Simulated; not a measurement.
## A single-molecule junction: (CH2)6 chain with thiolate ends, between Au (111) faces with adatoms

Where do the molecule's levels lie against the Fermi level, and what passes?

The experiment to be reproduced. Published conductances of hexanedithiol on gold spread over two decades, from 2 × 10⁻⁵ to 2 × 10⁻³ G0 (as collected in arXiv:0802.0629).

Program: an electronic-structure code. Level of theory: DFT PBE, plane waves, PAW; relaxation of a junction, electrodes held but for their tips, in the first sound run; inputs show where later runs differ. Results are calculated unless marked as measured.

## (1) The starting structure

The cell holds 67 atoms: 47 Au, 2 S, 6 C and 12 H. Cell: a = 8.825 Å, b = 8.825 Å, c = 25.978 Å, α = 90.0°, β = 90.0°, γ = 60.0°. Electrodes: Au (111) 3x3 face with an adatom; the apex atoms were set 11.904 Å apart; the free molecule is SCCCCCCS. Regions: lower lead, 28 atoms (28 Au); bridge, 20 atoms (2 S, 6 C and 12 H); upper lead, 19 atoms (19 Au). The structure is stacked along c, and the current runs across the ab planes.

## (2) Relaxation of the scattering region

The bridge and the electrodes' tips relax, while 45 atoms stay at the lead's spacing, so that the ends still repeat as a lead.

input.yaml

```yaml
crystal:
  lattice:
    - [8.8246926292, 0.0, 0.0]
    - [4.4123463146, 7.6424079975, 0.0]
    - [0.0, 0.0, 25.9784746984]
  atoms:
    - { symbol: Au, position: [0.833333333, 0.833333333, 0.0] }
    - { symbol: Au, position: [0.833333333, 0.166666667, 0.0] }
    - { symbol: Au, position: [0.833333333, 0.5, 0.0] }
    - { symbol: Au, position: [0.166666667, 0.833333333, 0.0] }
    - { symbol: Au, position: [0.166666667, 0.166666667, 0.0] }
    - { symbol: Au, position: [0.166666667, 0.5, 0.0] }
    - { symbol: Au, position: [0.5, 0.833333333, 0.0] }
    - { symbol: Au, position: [0.5, 0.166666667, 0.0] }
    - { symbol: Au, position: [0.5, 0.5, 0.0] }
    - { symbol: Au, position: [0.944444444, 0.944444444, 0.092452584] }
    - { symbol: Au, position: [0.944444444, 0.277777778, 0.092452584] }
    - { symbol: Au, position: [0.944444444, 0.611111111, 0.092452584] }
    - { symbol: Au, position: [0.277777778, 0.944444444, 0.092452584] }
    - { symbol: Au, position: [0.277777778, 0.277777778, 0.092452584] }
    - { symbol: Au, position: [0.277777778, 0.611111111, 0.092452584] }
    - { symbol: Au, position: [0.611111111, 0.944444444, 0.092452584] }
    - { symbol: Au, position: [0.611111111, 0.277777778, 0.092452584] }
    - { symbol: Au, position: [0.611111111, 0.611111111, 0.092452584] }
    - { symbol: Au, position: [0.055555556, 0.055555556, 0.184905168] }
    - { symbol: Au, position: [0.055555556, 0.388888889, 0.184905168] }
    - { symbol: Au, position: [0.055555556, 0.722222222, 0.184905168] }
    - { symbol: Au, position: [0.388888889, 0.055555556, 0.184905168] }
    - { symbol: Au, position: [0.388888889, 0.388888889, 0.184905168] }
    - { symbol: Au, position: [0.388888889, 0.722222222, 0.184905168] }
    - { symbol: Au, position: [0.722222222, 0.055555556, 0.184905168] }
    - { symbol: Au, position: [0.722222222, 0.388888889, 0.184905168] }
    - { symbol: Au, position: [0.722222222, 0.722222222, 0.184905168] }
    - { symbol: Au, position: [0.5, 0.5, 0.270886072] }
    - { symbol: S, position: [0.480604204, 0.435109788, 0.356558126] }
    - { symbol: C, position: [0.42534443, 0.6479779, 0.382373524] }
    - { symbol: C, position: [0.400003037, 0.658883768, 0.440760476] }
    - { symbol: C, position: [0.56982926, 0.546262915, 0.470737021] }
    - { symbol: C, position: [0.549217822, 0.577175214, 0.529035391] }
    - { symbol: C, position: [0.433016933, 0.514158773, 0.55397353] }
    - { symbol: C, position: [0.413088532, 0.542912519, 0.612194422] }
    - { symbol: S, position: [0.613788594, 0.403172846, 0.647201364] }
    - { symbol: H, position: [0.528056122, 0.677006043, 0.371541849] }
    - { symbol: H, position: [0.303982258, 0.745627074, 0.363830865] }
    - { symbol: H, position: [0.346862596, 0.79598524, 0.452172982] }
    - { symbol: H, position: [0.30097713, 0.623809409, 0.451049067] }
    - { symbol: H, position: [0.669493736, 0.576696264, 0.457293507] }
    - { symbol: H, position: [0.620403507, 0.407051832, 0.462966234] }
    - { symbol: H, position: [0.496083473, 0.716696645, 0.537145742] }
    - { symbol: H, position: [0.680314232, 0.507992883, 0.546083727] }
    - { symbol: H, position: [0.301625996, 0.586426519, 0.537200318] }
    - { symbol: H, position: [0.483189436, 0.37566094, 0.544946742] }
    - { symbol: H, position: [0.369789487, 0.679541613, 0.621591272] }
    - { symbol: H, position: [0.313056834, 0.514370151, 0.626274048] }
    - { symbol: Au, position: [0.5, 0.5, 0.729113928] }
    - { symbol: Au, position: [0.277777778, 0.277777778, 0.815094832] }
    - { symbol: Au, position: [0.277777778, 0.611111111, 0.815094832] }
    - { symbol: Au, position: [0.277777778, 0.944444444, 0.815094832] }
    - { symbol: Au, position: [0.611111111, 0.277777778, 0.815094832] }
    - { symbol: Au, position: [0.611111111, 0.611111111, 0.815094832] }
    - { symbol: Au, position: [0.611111111, 0.944444444, 0.815094832] }
    - { symbol: Au, position: [0.944444444, 0.277777778, 0.815094832] }
    - { symbol: Au, position: [0.944444444, 0.611111111, 0.815094832] }
    - { symbol: Au, position: [0.944444444, 0.944444444, 0.815094832] }
    - { symbol: Au, position: [0.388888889, 0.388888889, 0.907547416] }
    - { symbol: Au, position: [0.388888889, 0.722222222, 0.907547416] }
    - { symbol: Au, position: [0.388888889, 0.055555556, 0.907547416] }
    - { symbol: Au, position: [0.722222222, 0.388888889, 0.907547416] }
    - { symbol: Au, position: [0.722222222, 0.722222222, 0.907547416] }
    - { symbol: Au, position: [0.722222222, 0.055555556, 0.907547416] }
    - { symbol: Au, position: [0.055555556, 0.388888889, 0.907547416] }
    - { symbol: Au, position: [0.055555556, 0.722222222, 0.907547416] }
    - { symbol: Au, position: [0.055555556, 0.055555556, 0.907547416] }
kpoints:
  mp_grid: { grid: [2, 2, 1] }
scf:
  occupations: { method: fermi_dirac, width: 0.1 }
hamiltonian:
  xc: pbe
relax:
  constraints:
    - { sites: [0, 1, 2, 3, 4, 5, 6, 7, 8, 9, 10, 11, 12, 13, 14, 15, 16, 17, 18, 19, 20, 21, 22, 23, 24, 25, 26, 49, 50, 51, 52, 53, 54, 55, 56, 57, 58, 59, 60, 61, 62, 63, 64, 65, 66] }
  f_tol: 0.05
  max_steps: 35
```

Started as:

```
> dft run input.yaml --threads 16 --pin off --max-ram 32768MiB --backend cpu --events-out ev --progress --plain --runs-dir out
```

Numbers of over 12 decimals in the logs are rounded to 6 here.

The log of the run:

```text
Engine: dft, aarch64-unknown-linux-gnu
Pseudopotentials: kind: paw
Pseudopotential: Au, paw, valence charge 19, recommended cutoff 420 eV (normal), Au.paw
Pseudopotential: S, paw, valence charge 6, recommended cutoff 420 eV (normal), S.paw
Pseudopotential: C, paw, valence charge 4, recommended cutoff 420 eV (normal), C.paw
Pseudopotential: H, paw, valence charge 1, recommended cutoff 420 eV (normal), H.paw
Functional definition: PBE
  parameter kappa = 0.804
  parameter beta = 0.066725
  exchange = pbe_x(kappa = kappa, mu = beta*pi^2/3)
  correlation = pbe_c(beta = beta)
Crystal: 67 atoms, lattice volume = 1752.038 Å³
Basis set: ecut = 420 eV, 34305 PW (Γ), exchange–correlation on 120×120×360 points (8 copies of the dense FFT grid, shifted against one another)
Bands: 565, of which v1, the nominal top of the filled ones, is band 471 counted from 1 (470 counted from 0)
Symmetry: 1 space group operations
Space group: P1 (ITA 1), of the structure as read, at distance tolerance 1.2e-4 Å
k-points: 4
Non-local potential: Au, projectors of the file, l = 0: 3, l = 1: 2, l = 2: 2, l = 3: 1
Non-local potential: S, projectors of the file, l = 0: 2, l = 1: 2, l = 2: 2
Non-local potential: C, projectors of the file, l = 0: 2, l = 1: 2, l = 2: 1
Non-local potential: H, projectors of the file, l = 0: 2, l = 1: 1
PAW form: soft (Blöchl's): semilocal exchange-correlation on the pseudo side does not see the compensation charge
PAW one-centre angular grid: Au, 590 points (default); XC on 64 Gauss nodes
PAW one-centre angular grid: S, 110 points (default); XC on 64 Gauss nodes
PAW one-centre angular grid: C, 110 points (default); XC on 64 Gauss nodes
PAW one-centre angular grid: H, 110 points (default); XC on 64 Gauss nodes
Initial density: superposition of atomic densities (neutral atoms: chi_scale 0, normalization atom), corrected by the library's trained network
Initial wavefunctions: pseudopotential atomic-orbital guess
Functional: x = pbe(κ = 0.804, μ = 0.219515), c = pbe(β = 0.066725)
SCF iter   1: F=—  HF=-621513.730255 eV  |F-HF|=—  |Δ(HF+E_count)|=         —  Δρ=4.75e-3  dr2=7.47e0  ethr=1.77e-3  ⟨swp⟩=6.0  Hψ=8397  notcnv=0  defer=130
preconditioner: auto → LDOS  [metal: Δε(μ)=0.051 eV  Ē_g=8.811 eV  σ=0.100 eV  W_gap=0.13  n_scr=434 (ndim 8)  ℏωp=21.1 eV  f_vac=0.405  D(μ)=34.95/eV (n_scr^D=212)  β→1.0]
SCF iter   2: F=—  HF=-621513.435074 eV  |F-HF|=—  |Δ(HF+E_count)|=   2.95e-1  Δρ=6.31e-3  dr2=3.72e0  ethr=7.94e-4  ⟨swp⟩=2.0  Hψ=2674  notcnv=0  defer=268
SCF iter   3: F=—  HF=-621513.270794 eV  |F-HF|=—  |Δ(HF+E_count)|=   1.64e-1  Δρ=1.48e-3  dr2=4.92e-1  ethr=3.95e-4  ⟨swp⟩=1.0  Hψ=2600  notcnv=0  defer=257
SCF iter   4: F=—  HF=-621513.250857 eV  |F-HF|=—  |Δ(HF+E_count)|=   1.99e-2  Δρ=6.88e-4  dr2=4.36e-2  ethr=5.23e-5  ⟨swp⟩=2.0  Hψ=2926  notcnv=0  defer=257
SCF iter   5: F=—  HF=-621513.248532 eV  |F-HF|=—  |Δ(HF+E_count)|=   2.33e-3  Δρ=4.50e-4  dr2=1.80e-2  ethr=4.63e-6  ⟨swp⟩=2.0  Hψ=3434  notcnv=0  defer=257
SCF iter   6: F=—  HF=-621513.247593 eV  |F-HF|=—  |Δ(HF+E_count)|=   9.39e-4  Δρ=2.23e-4  dr2=3.46e-3  ethr=1.91e-6  ⟨swp⟩=2.0  Hψ=3090  notcnv=0  defer=257
SCF iter   7: F=—  HF=-621513.247256 eV  |F-HF|=—  |Δ(HF+E_count)|=   3.37e-4  Δρ=7.37e-5  dr2=3.95e-4  ethr=3.67e-7  ⟨swp⟩=2.0  Hψ=3118  notcnv=0  defer=257
SCF iter   8: F=-621513.247211 eV  HF=-621513.247220 eV  |F-HF|=8.49e-6  |Δ(HF+E_count)|=   3.60e-5  Δρ=1.67e-5  dr2=1.07e-5  ethr=6.64e-9  ⟨swp⟩=3.0  Hψ=7385  notcnv=0
SCF 1 converged in 8 iterations: F = -621513.247211 eV  dr2 = 1.07e-5
  greatest PAW one-centre occupation: 1.000 electrons in one spin orbital (limit 2), on the Au atom at site 50 (counted from 0), in its partial waves of l = 0
relax step   1: F+E_penalty+E_count = -621513.24721124 eV  Δ(F+E_penalty+E_count) = +0.000e0 eV  max|allowed force component| = 6.617e-1 eV/Å  Δτ_max = 0.0000 Å  (8 SCF iters, dr2 threshold 6.25e-5 eV, accepted)
Initial density: handed on by an earlier stage of this run
Initial wavefunctions: those handed on with the density
iter 1 solved again at ethr=8.05e-5 eV; its pass at ethr=3.10e-3 eV (dr2=7.58e-1 eV) is discarded
SCF iter   1: F=—  HF=-621513.482327 eV  |F-HF|=—  |Δ(HF+E_count)|=         —  Δρ=8.12e-3  dr2=7.60e-1  ethr=8.05e-5  ⟨swp⟩=2.0  Hψ=8490  notcnv=0  defer=240
preconditioner: auto → LDOS  [metal: Δε(μ)=0.108 eV  Ē_g=8.987 eV  σ=0.100 eV  W_gap=0.26  n_scr=434 (ndim 8)  ℏωp=21.1 eV  f_vac=0.406  D(μ)=32.40/eV (n_scr^D=188)  β→1.0]
SCF iter   2: F=—  HF=-621513.422089 eV  |F-HF|=—  |Δ(HF+E_count)|=   6.02e-2  Δρ=3.32e-3  dr2=3.01e-1  ethr=8.05e-5  ⟨swp⟩=3.0  Hψ=4868  notcnv=0  defer=240
SCF iter   3: F=—  HF=-621513.341486 eV  |F-HF|=—  |Δ(HF+E_count)|=   8.06e-2  Δρ=1.25e-3  dr2=3.74e-2  ethr=3.19e-5  ⟨swp⟩=3.0  Hψ=4287  notcnv=0  defer=240
SCF iter   4: F=—  HF=-621513.331980 eV  |F-HF|=—  |Δ(HF+E_count)|=   9.51e-3  Δρ=2.56e-4  dr2=2.30e-3  ethr=3.97e-6  ⟨swp⟩=2.0  Hψ=3729  notcnv=0  defer=248
SCF iter   5: F=—  HF=-621513.333599 eV  |F-HF|=—  |Δ(HF+E_count)|=   1.62e-3  Δρ=8.34e-5  dr2=3.01e-4  ethr=2.45e-7  ⟨swp⟩=2.0  Hψ=3236  notcnv=0  defer=248
SCF iter   6: F=—  HF=-621513.333560 eV  |F-HF|=—  |Δ(HF+E_count)|=   3.90e-5  Δρ=3.35e-5  dr2=3.46e-5  ethr=3.20e-8  ⟨swp⟩=2.0  Hψ=3238  notcnv=0  defer=248
SCF iter   7: F=-621513.333553 eV  HF=-621513.333555 eV  |F-HF|=2.92e-6  |Δ(HF+E_count)|=   4.74e-6  Δρ=9.63e-6  dr2=3.69e-6  ethr=2.91e-9  ⟨swp⟩=4.0  Hψ=6542  notcnv=0
SCF 2 converged in 7 iterations: F = -621513.333553 eV  dr2 = 3.69e-6
  greatest PAW one-centre occupation: 1.000 electrons in one spin orbital (limit 2), on the Au atom at site 0 (counted from 0), in its partial waves of l = 0
relax step   2: F+E_penalty+E_count = -621513.33355250 eV  Δ(F+E_penalty+E_count) = -8.634e-2 eV  max|allowed force component| = 1.049e0 eV/Å  Δτ_max = 0.1941 Å  (7 SCF iters, dr2 threshold 2.74e-5 eV, accepted)
SCF iter   1: F=—  HF=-621513.482352 eV  |F-HF|=—  |Δ(HF+E_count)|=         —  Δρ=4.94e-3  dr2=2.22e-1  ethr=2.29e-4  ⟨swp⟩=4.0  Hψ=5586  notcnv=0  defer=268
preconditioner: auto → LDOS  [metal: Δε(μ)=0.126 eV  Ē_g=8.979 eV  σ=0.100 eV  W_gap=0.30  n_scr=434 (ndim 8)  ℏωp=21.1 eV  f_vac=0.406  D(μ)=32.62/eV (n_scr^D=188)  β→1.0]
SCF iter   2: F=—  HF=-621513.464391 eV  |F-HF|=—  |Δ(HF+E_count)|=   1.80e-2  Δρ=1.86e-3  dr2=1.21e-1  ethr=2.36e-5  ⟨swp⟩=3.0  Hψ=4029  notcnv=0  defer=269
SCF iter   3: F=—  HF=-621513.432480 eV  |F-HF|=—  |Δ(HF+E_count)|=   3.19e-2  Δρ=5.61e-4  dr2=9.30e-3  ethr=1.29e-5  ⟨swp⟩=3.0  Hψ=3329  notcnv=0  defer=269
[...]
E_vxc        = -13560.937301  (∫ρ·V_xc dr)
  E_paw        = -458023.338604  (= ΣΔE_a)
  E_vpaw       = -17062.613383  (= ΣTr[D̂ρ^β])
  E_aug_tail   = 0.049179  (compensation charges beyond the density's cutoff)
  E_ewald      = 413412.462014
  E_smearing   = -1.045467  (= −TS)
  E_closure    = 0.000000  (closes the sum)
  Σ components = -621513.508655   (vs F -621513.508655, Δ=0.00e0)
--- Forces (eV/Å), atoms counted from 1 ---
  atom   1  Au    -0.00353604     0.00067304    -0.00681984
  atom   2  Au    -0.00097440    -0.00625096    -0.00108997
  atom   3  Au     0.00243568     0.00478260    -0.00131235
  atom   4  Au     0.00221276     0.00780846     0.00118154
  atom   5  Au     0.00114910    -0.01002626     0.00677909
  atom   6  Au    -0.00441782    -0.00179631     0.00213326
  atom   7  Au    -0.00200750     0.00161413    -0.00101201
  atom   8  Au    -0.00015028    -0.00164962     0.00041748
  atom   9  Au    -0.00129110    -0.00329019     0.00042096
  atom  10  Au    -0.00590439    -0.00313814    -0.22540475
  atom  11  Au    -0.05151596     0.03011520    -0.17282548
  atom  12  Au     0.00259717     0.00688556    -0.22875043
  atom  13  Au    -0.00864301    -0.06473517    -0.16511783
  atom  14  Au     0.04534808     0.03586349    -0.18986450
  atom  15  Au     0.00066656    -0.00291739    -0.31989744
  atom  16  Au     0.01877052    -0.00720956    -0.22845229
  atom  17  Au    -0.00085093     0.00082058    -0.31530515
  atom  18  Au    -0.00066015    -0.00248409    -0.31504652
  atom  19  Au     0.00601241    -0.00270475     0.07092385
  atom  20  Au     0.01926427    -0.00276717     0.08975113
  atom  21  Au    -0.09991215     0.05126722     0.11395876
  atom  22  Au     0.00649391     0.01437623     0.09780237
  atom  23  Au    -0.17973502    -0.10752314     0.19711953
  atom  24  Au    -0.02567950     0.25172287     0.14984242
  atom  25  Au    -0.00673325    -0.09726065     0.13227007
  atom  26  Au     0.20096929    -0.14348208     0.20063050
  atom  27  Au     0.08724948     0.04913094     0.14363946
  atom  28  Au     0.00094464     0.00103913    -0.00283206
  atom  29  S     -0.00283735    -0.00204770    -0.00034948
  atom  30  C      0.01881280     0.01074613    -0.01221896
  atom  31  C     -0.00316183     0.00643976     0.01918168
  atom  32  C      0.00310285    -0.01086635    -0.02127803
  atom  33  C      0.00884860     0.00393987     0.02355938
  atom  34  C     -0.00610200    -0.00283057    -0.02692976
  atom  35  C     -0.00209644     0.01146259     0.01973944
  atom  36  S     -0.00097985     0.00625208    -0.00092061
  atom  37  H     -0.02166902     0.01140020     0.00427879
  atom  38  H      0.00369099    -0.01700624     0.00744517
  atom  39  H     -0.02056203    -0.02422944    -0.00698164
  atom  40  H      0.03098302    -0.01075401    -0.00482066
[...]
atom  56  Au     0.08917161    -0.05844762    -0.12084633
  atom  57  Au     0.00539518     0.00227994    -0.06699036
  atom  58  Au    -0.01072575     0.01195911    -0.09822152
  atom  59  Au     0.00020854     0.00320215     0.31508752
  atom  60  Au    -0.00301257    -0.00298064     0.31897451
  atom  61  Au    -0.01423629     0.01063284     0.22822274
  atom  62  Au    -0.00192069     0.00164866     0.31489105
  atom  63  Au    -0.04900491    -0.03778209     0.16722675
  atom  64  Au     0.00097231     0.05678883     0.18719727
  atom  65  Au     0.00180335    -0.00245408     0.22749235
  atom  66  Au     0.05177299    -0.03783176     0.17193435
  atom  67  Au     0.01178347     0.00703752     0.22665938
  max |Σ_I F_I| component: 1.98e-4 eV/Å
--- Relaxed structure (30 steps of the walk, 30 accepted, 0 SCFs on fresh bases) ---
  F+E_penalty+E_count = -621513.50865521 eV   max|allowed force component| = 3.301e-2 eV/Å
  atoms:
    - { symbol: Au, position: [0.833333333, 0.833333, 0.0] }
    - { symbol: Au, position: [0.833333, 0.166667, 0.0] }
    - { symbol: Au, position: [0.833333, 0.500000, 0.0] }
    - { symbol: Au, position: [0.166667, 0.833333, 0.0] }
    - { symbol: Au, position: [0.166667, 0.166667, 0.0] }
    - { symbol: Au, position: [0.166667, 0.500000, 0.0] }
    - { symbol: Au, position: [0.500000, 0.833333, 0.0] }
    - { symbol: Au, position: [0.500000, 0.166667, 0.0] }
    - { symbol: Au, position: [0.500000, 0.500000, 0.0] }
    - { symbol: Au, position: [0.944444444, 0.944444, 0.092453] }
    - { symbol: Au, position: [0.944444, 0.277777778, 0.092453] }
    - { symbol: Au, position: [0.944444, 0.611111111, 0.092453] }
    - { symbol: Au, position: [0.277778, 0.944444, 0.092453] }
    - { symbol: Au, position: [0.277778, 0.277777778, 0.092453] }
    - { symbol: Au, position: [0.277778, 0.611111111, 0.092453] }
    - { symbol: Au, position: [0.611111, 0.944444, 0.092453] }
    - { symbol: Au, position: [0.611111, 0.277777778, 0.092453] }
    - { symbol: Au, position: [0.611111111, 0.611111111, 0.092453] }
    - { symbol: Au, position: [0.055555556, 0.055556, 0.184905] }
    - { symbol: Au, position: [0.055556, 0.388889, 0.184905] }
    - { symbol: Au, position: [0.055556, 0.722222222, 0.184905] }
    - { symbol: Au, position: [0.388889, 0.055556, 0.184905] }
    - { symbol: Au, position: [0.388889, 0.388889, 0.184905] }
    - { symbol: Au, position: [0.388889, 0.722222222, 0.184905] }
    - { symbol: Au, position: [0.722222222, 0.055556, 0.184905] }
    - { symbol: Au, position: [0.722222, 0.388889, 0.184905] }
    - { symbol: Au, position: [0.722222, 0.722222222, 0.184905] }
    - { symbol: Au, position: [0.505957, 0.504122, 0.269186] }
    - { symbol: S, position: [0.473256, 0.508550, 0.356139] }
    - { symbol: C, position: [0.538986, 0.662580, 0.381061] }
    - { symbol: C, position: [0.499139, 0.696428, 0.438619] }
    - { symbol: C, position: [0.609588, 0.537353, 0.472974] }
    - { symbol: C, position: [0.589451, 0.576911, 0.530855] }
    - { symbol: C, position: [0.407734, 0.632415, 0.552691] }
    - { symbol: C, position: [0.393435, 0.661254, 0.611045] }
    - { symbol: S, position: [0.521548, 0.451557, 0.645039] }
    - { symbol: H, position: [0.679632, 0.607383, 0.373756] }
    - { symbol: H, position: [0.467743, 0.785092, 0.359293] }
    - { symbol: H, position: [0.523697, 0.803334, 0.449470] }
    - { symbol: H, position: [0.358489, 0.746500, 0.444907] }
    - { symbol: H, position: [0.748497, 0.482560, 0.462505] }
    - { symbol: H, position: [0.577822, 0.433829, 0.464542] }
    - { symbol: H, position: [0.621821, 0.680269, 0.539189] }
    - { symbol: H, position: [0.687001, 0.459676, 0.551710] }
    - { symbol: H, position: [0.308710, 0.756163, 0.534860] }
    - { symbol: H, position: [0.370386, 0.533919, 0.542751] }
    - { symbol: H, position: [0.441818, 0.749444, 0.622470] }
    - { symbol: H, position: [0.256811, 0.719572, 0.623654] }
    - { symbol: Au, position: [0.495844, 0.510155, 0.730819] }
    - { symbol: Au, position: [0.277778, 0.277777778, 0.815094832] }
    - { symbol: Au, position: [0.277778, 0.611111111, 0.815094832] }
    - { symbol: Au, position: [0.277778, 0.944444, 0.815094832] }
    - { symbol: Au, position: [0.611111, 0.277777778, 0.815094832] }
    - { symbol: Au, position: [0.611111111, 0.611111111, 0.815094832] }
    - { symbol: Au, position: [0.611111, 0.944444, 0.815094832] }
    - { symbol: Au, position: [0.944444, 0.277777778, 0.815094832] }
    - { symbol: Au, position: [0.944444, 0.611111111, 0.815094832] }
    - { symbol: Au, position: [0.944444444, 0.944444, 0.815094832] }
    - { symbol: Au, position: [0.388889, 0.388889, 0.907547416] }
    - { symbol: Au, position: [0.388889, 0.722222222, 0.907547416] }
    - { symbol: Au, position: [0.388889, 0.055556, 0.907547416] }
    - { symbol: Au, position: [0.722222, 0.388889, 0.907547416] }
    - { symbol: Au, position: [0.722222, 0.722222222, 0.907547416] }
    - { symbol: Au, position: [0.722222222, 0.055556, 0.907547416] }
    - { symbol: Au, position: [0.055556, 0.388889, 0.907547416] }
    - { symbol: Au, position: [0.055556, 0.722222222, 0.907547416] }
    - { symbol: Au, position: [0.055555556, 0.055556, 0.907547416] }
[key lines of the parts left out:]
SCF converged after 7 iterations
Free energy (F): -621513.508655 eV
Fermi energy:    7.293155 eV
```

Run time: 18 min. Hardware: 16 threads of Arm Neoverse N1, shared host; peak memory 14 GiB.

This run has no spin polarisation although its electron count is odd.

(Continued in part 2 of 3.)

[Logs are printed without paths, hosts, clocks, repeated set-up lines and the standing remarks that a program may print on its own settings, such as how far it seeks lower states.]

[Hosts, paths, dates, database ids (printed as entryN), source tags and the programs' standing remarks are cut or masked in the printed files.]
